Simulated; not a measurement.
# The substitutional impurity Si_O in Al2O3 (R-3c) at charge +1, part 2 of 2

Aim: the structure, spin and electronic states of Si_O in Al2O3 (R-3c) with charge +1. The model is a cell of 80 host atoms with 1 O taken out and 1 Si put in.

Plane-wave PAW DFT, PBEsol; relaxation and single points of a defect supercell at fixed charge in a uniform background.

So far: Starting point; Relaxing the atoms, PBEsol.

## 3. Levels and charges at this geometry

Level of this step: plane-wave PAW DFT, PBEsol; single point of a charged defect supercell on the structure relaxed with PBEsol; PAW set soft_1.

The relaxed structure is kept and the sampling changed to a 2×2×2 shifted mesh. This run also reports how far each state near the gap is spread, and the spin density at the nuclei.

The sampling is now a 2×2×2 shifted mesh.

qp1_M3.point/input.yaml reads:

```yaml
crystal:
  checkpoint: "../qp1_M3.relax.run"
  host: checkpoint
total_charge: 1
basis:
  ecutwfc: 420
  xc_grid: 2
hamiltonian:
  xc: pbesol
  pseudopotentials: { kind: paw, paw: { folder: soft_1 }, xc_functional: pbe }
kpoints:
  mp_grid: { grid: [2, 2, 2], shift: [0.5, 0.5, 0.5] }
magnetization:
  spin_polarized: true
  initial_magnetization: 3
  spin_locking: { lock_magnetization: hard }
scf:
  occupations: { method: fermi_dirac, width: 0.01 }
  max_iter: 80
output:
  forces: true
  eigenvalues: true
  charged_corrections:
    epsilon: [3.29, 3.29, 3.26]
    static_epsilon: [9.66, 9.66, 11.75]
    defect_position: [0.625, 0.277916, 0.472084]
  eigenstates: { localisation: true }
  populations: true
  efg: {}
checkpoint:
  read: "../qp1_M3.relax.run"
  write: "../qp1_M3.point.run"
  compress: false
  write_wavefunctions: false
  write_every: 100000
```

Run with:

```sh
> dft run input.yaml --threads 4 --pin off --max-ram 7536MiB --backend cpu --events-out ev --progress --plain --runs-dir out
```

Numbers of over 12 decimals in the logs are rounded to 6 here.

The program printed:

```text
[...]
crystal.checkpoint: the structure is that of <dir>, a `relax` run, at its step 6: its result, under pbesol at a charge of 1 e; 80 atoms read, 0 with a starting moment; crystal.structure_sha256 for this input is
[...]
Crystal: 80 atoms, lattice volume = 684.717 Å³
Basis set: ecut = 420 eV, 13355 PW (Γ), exchange–correlation on 144×144×144 points (8 copies of the dense FFT grid, shifted against one another)
Bands: 272, of which v1, the nominal top of the filled ones, is band 191 counted from 1 (190 counted from 0)
Symmetry: 1 space group operations
[...]
k-points: 4 of 8 (time reversal used)
[...]
Starting moments: Σ|m| = 3 μB on 80 of 80 sites; this step starts from the density that it was given
[...]
iter 1 solved again at ethr=3.17e-7 eV; its pass at ethr=3.10e-3 eV (dr2=1.21e-3 eV) is discarded
[...]
SCF iter   7: F=-43890.724449 eV  HF=-43890.724449 eV  |F-HF|=3.80e-9  |Δ(HF+E_count)|=   9.84e-9  Δρ=5.59e-7 (↑5.54e-7 ↓5.59e-7)  dr2=6.25e-9  dr2_m=4.18e-11  M=3.000 μB ∫|m|=3.063 μB  ethr=6.46e-12  ⟨swp⟩=3.4  Hψ=5031  notcnv=0
SCF 1 converged in 7 iterations: F = -43890.724449 eV  dr2 = 6.25e-9
[...]
SCF converged after 7 iterations
Stability checked in part: among states of this total moment the steps that led to this state did not find it unstable. No probe was made; neither looks for a lower state of another moment (fixed_total_moment; see scf.lower_state_search)
Magnetization: 3.0000 μB (192.0000 up, 189.0000 down)
Absolute magnetization: 3.0671 μB (∫|ρ↑−ρ↓|, with the PAW one-centre terms)
[...]
Per-site moments (μB) at R_I (Å): [(0.000143172, 0.755371), (0.024405, 0.720456), (0.000131825, 0.764943), [... 77 left out ...]
Free energy (F): -43890.724449 eV
[...]
Internal energy: -43890.724449 eV  (E = F + TS)
E sigma→0 (E₀):  -43890.724449 eV
Fermi energy:    10.809733 (↑ 12.462470, ↓ 9.279535) eV
[...]
--- Forces (eV/Å), atoms counted from 1 ---
  atom   1  Al    -0.00148338     0.00268290     0.00774422
  atom   2  Al    -0.01836540     0.00394228    -0.00839147
  [... 13 atoms left out ...]
  atom  16  O     -0.00199748     0.00671551    -0.00631270
  [... 1 atom left out ...]
  atom  18  O     -0.00503601     0.00789390     0.00724947
  [... 22 atoms left out ...]
  atom  41  Al     0.00642044     0.01656346     0.00929616
  [... 7 atoms left out ...]
  atom  49  Si     0.00175291    -0.00258401     0.00004436
  [... 3 atoms left out ...]
  atom  53  Al     0.00098846    -0.00839478     0.00345100
  atom  54  Al     0.00648441    -0.00440728    -0.00383182
  [... 2 atoms left out ...]
  atom  57  O     -0.00588679     0.00058322     0.00046538
  atom  58  O     -0.00547462     0.00832853    -0.00786721
  [... 21 atoms left out ...]
  atom  80  O     -0.00455873     0.00557722     0.00545513
  max |Σ_I F_I| component: 2.60e-7 eV/Å
--- PAW observables at the nuclei: V_zz in 10²¹ V/m², potentials from the cell's mean, atoms counted from 1 ---
  [... 2 lines on atoms farther from the defect left out ...]
  atom   2  Al V_zz =    -3.320360   η = 0.5397   by run symmetry: allowed
            electrostatic potential = -1232.386853 V   contact ρ = 10083.693805 e/Å³   contact ρ_s (e/Å³): all electrons +1.187734, valence +1.210488
  [... 26 lines on atoms farther from the defect left out ...]
  atom  16  O  V_zz =    -3.385154   η = 0.7421   by run symmetry: allowed
[...]
atom  18  O  V_zz =    -3.688146   η = 0.3569   by run symmetry: allowed
[...]
atom  41  Al V_zz =    -3.320257   η = 0.5430   by run symmetry: allowed
[...]
atom  49  Si V_zz =    -0.987491   η = 0.8865   by run symmetry: allowed
[...]
atom  53  Al V_zz =    -2.814305   η = 0.4666   by run symmetry: allowed
[...]
atom  54  Al V_zz =    -2.822861   η = 0.4646   by run symmetry: allowed
[...]
atom  57  O  V_zz =    -2.818037   η = 0.6854   by run symmetry: allowed
[...]
atom  58  O  V_zz =    -3.687453   η = 0.3566   by run symmetry: allowed
[...]
atom  80  O  V_zz =    -3.390184   η = 0.7422   by run symmetry: allowed
[...]
F Makov-Payne    = n/a  (the rows are of the electrons' constant alone; dft place-levels tells what screens the charge)
[...]
--- Band table (eV; the first three rows and the last of 8) ---
[...]
[... further k-points left out ...]
--- Löwdin populations: 80 sites ---
  site symbol       q [e]    m [muB]
     0     Al      1.7283    -0.0006
     1     Al      1.8717     0.0860
  [... 13 atoms left out ...]
    15      O      6.7533     0.0692
  [... 1 atom left out ...]
    17      O      6.7507     0.0741
  [... 22 atoms left out ...]
    40     Al      1.8715     0.0862
  [... 7 atoms left out ...]
    48     Si      3.9259     1.7160
  [... 3 atoms left out ...]
    52     Al      1.8247     0.0939
    53     Al      1.8247     0.0937
  [... 2 atoms left out ...]
    56      O      6.7573     0.0535
    57      O      6.7507     0.0743
  [... 21 atoms left out ...]
    79      O      6.7533     0.0691
  spilling = 0.008032 (of n_electrons = 381.000000)
```

Elapsed: 54 s, on 4 threads of Intel Xeon Gold 6455B (Sapphire Rapids), shared host; peak memory 4 GiB.

Under PBEsol at a 2×2×2 shifted mesh the largest force component on this structure is 0.02 eV/Å.

From eigenstates.tsv, first k-point; energies on the run's zero. The participation number counts the atoms that a state is spread over, of 80; bands count from 0.

```
spin  band  energy (eV)  occupation  participation  largest share on  share
down   183        7.388        1.00           29.4               O56   0.07
down   184        7.406        1.00           28.7               O70   0.09
down   185        7.449        1.00           35.0               O80   0.06
down   186        7.541        1.00           44.6               O39   0.04
down   187        7.574        1.00           45.0               O80   0.05
down   188        7.668        1.00           21.5              Si49   0.14
down   189       10.868        0.00            5.4              Si49   0.39
down   190       11.539        0.00            5.3              Si49   0.40
down   191       12.178        0.00            4.4              Si49   0.46
down   192       14.158        0.00           78.4                O7   0.02
down   193       15.550        0.00           76.6                O7   0.02
  up   186        7.438        1.00           38.2               O58   0.05
  up   187        7.534        1.00           41.5               O66   0.05
  up   188        7.546        1.00           46.2               O27   0.04
  up   189        9.628        1.00            6.1              Si49   0.36
  up   190       10.252        1.00            5.7              Si49   0.39
  up   191       10.792        1.00            4.3              Si49   0.46
  up   192       14.123        0.00           78.3                O7   0.02
  up   193       15.473        0.00           66.9              Si49   0.04
  up   194       15.747        0.00           17.2              Si49   0.17
  up   195       15.939        0.00           15.2              Si49   0.20
  up   196       16.283        0.00           37.8              Si49   0.10
```

Under PBEsol at the first k-point of a 2×2×2 shifted mesh, the highest filled state is spin up, spread over 4 of 80 atoms, and the lowest empty one, 0.08 eV above it, is spin down, spread over 5 of 80 atoms.

Löwdin populations of the atoms near the centre, and their excess over far atoms of the same element, which can also hold differences between inequivalent host sites (the log counts sites from 0):

```
atom  distance from the centre (Å)  electrons  excess
Si49                          0.21      3.926       -
Al54                          2.16      1.825   0.089
Al53                          2.16      1.825   0.089
Al41                          2.29      1.872   0.136
 Al2                          2.29      1.872   0.136
 O80                          2.56      6.753  -0.017
 O16                          2.56      6.753  -0.017
 O58                          2.70      6.751  -0.020
```

The largest moments in the atoms' spheres: Si49 0.66, O58 0.06, O18 0.06, O65 0.06, O47 0.06, O16 0.06 μB.

Contact couplings A = (2/3) μ0 ge μB gN μN ρs / (2S h), for each element's most abundant magnetic isotope:

```
atom  isotope  distance from the centre (Å)  contact spin density (e/Å³)  A (MHz)
Al53     27Al                          2.16                         1.24     71.5
Al54     27Al                          2.16                         1.24     71.4
Al41     27Al                          2.29                         1.19     68.6
 Al2     27Al                          2.29                         1.19     68.4
 O57      17O                          2.74                        0.629    -18.8
 O45      17O                          2.74                        0.625    -18.7
 O58      17O                          2.70                        0.552    -16.5
 O18      17O                          2.70                        0.551    -16.5
 O16      17O                          2.56                        0.543    -16.2
 O80      17O                          2.56                        0.542    -16.2
```

From the caveats of place-levels on the PBEsol run of this state at a 2×2×2 shifted mesh, each cut to its opening words:

- charge +1 (3 μB): it parts from the run at its places by a charge that spreads by about 1.4 Å along one vector (1.4 Å or more is wide), by its potential at epsilon [3.29, 3.29, [...]
- charge +1 (3 μB): its displacements don't fall off away from the defect: farther atoms stand 0.017 Å off the host's places

## 4. Outcome

```yaml
charge: +1
total_moment: 3.00 μB, locked in the input
energy_over_the_lowest_state_of_this_charge_uncorrected: 1.22 eV
energy_gained_in_the_first_finished_relaxation_of_this_state_as_set_up: 9.34 eV, from the randomly displaced start
largest_displacement_from_the_ideal_sites: 0.43 Å
neighbours_of_si49: Al 2.19, Al 2.19, Al 2.32, Al 2.32, O 2.66, O 2.66 Å
correction_by_place_levels_image_charge_and_alignment_pbesol: 0.35 eV
move_of_si49_off_its_site: 0.21 Å
highest_filled_state_at_the_first_k_point: spin up, spread over 4 of 80 atoms
lowest_empty_state_at_the_first_k_point: 0.08 eV above it, spin down, spread over 5 of 80 atoms
largest_contact_hyperfine_coupling: 72 MHz (27Al, Al53)
```

At charge +1 the cell relaxes by 9.34 eV from its start (a figure that depends in part on that start) in its first finished relaxation; after the last one (PBEsol) atoms stand up to 0.43 Å from the ideal sites; at the first k-point the highest filled state is spread over 4 of 80 atoms and the lowest empty one lies 0.08 eV above it. place-levels (PBEsol) holds charge +1 at 1 μB (lowest) and 3 μB (1.26 eV over the lowest), and puts (+1/0) at 3.78 eV above the valence top, with a gap of 6.04 eV. Another run of this charge, with another spin or start, lies 1.22 eV lower under PBEsol at a 2×2×2 shifted mesh, so this is not the ground state. The energy fell by 9.340 eV from the randomly displaced start; against the sites as typed, Al41 ends farthest off, by 0.43 Å, once the mean shift is taken out. Limits: PBEsol makes the gap too small and tends to spread out bound carriers.

[Logs are printed without paths, hosts, clocks, repeated set-up lines and the standing remarks that a program may print on its own settings, such as how far it seeks lower states.]

[Hosts, paths, dates, database ids (printed as entryN), source tags and the programs' standing remarks are cut or masked in the printed files.]

[A defect's name tells the site on which it was built; relaxed atoms can leave that site.]

[For some hosts the program warned that the k-mesh of the response run may be too coarse for force constants and the static dielectric constant; such warnings are not shown here.]
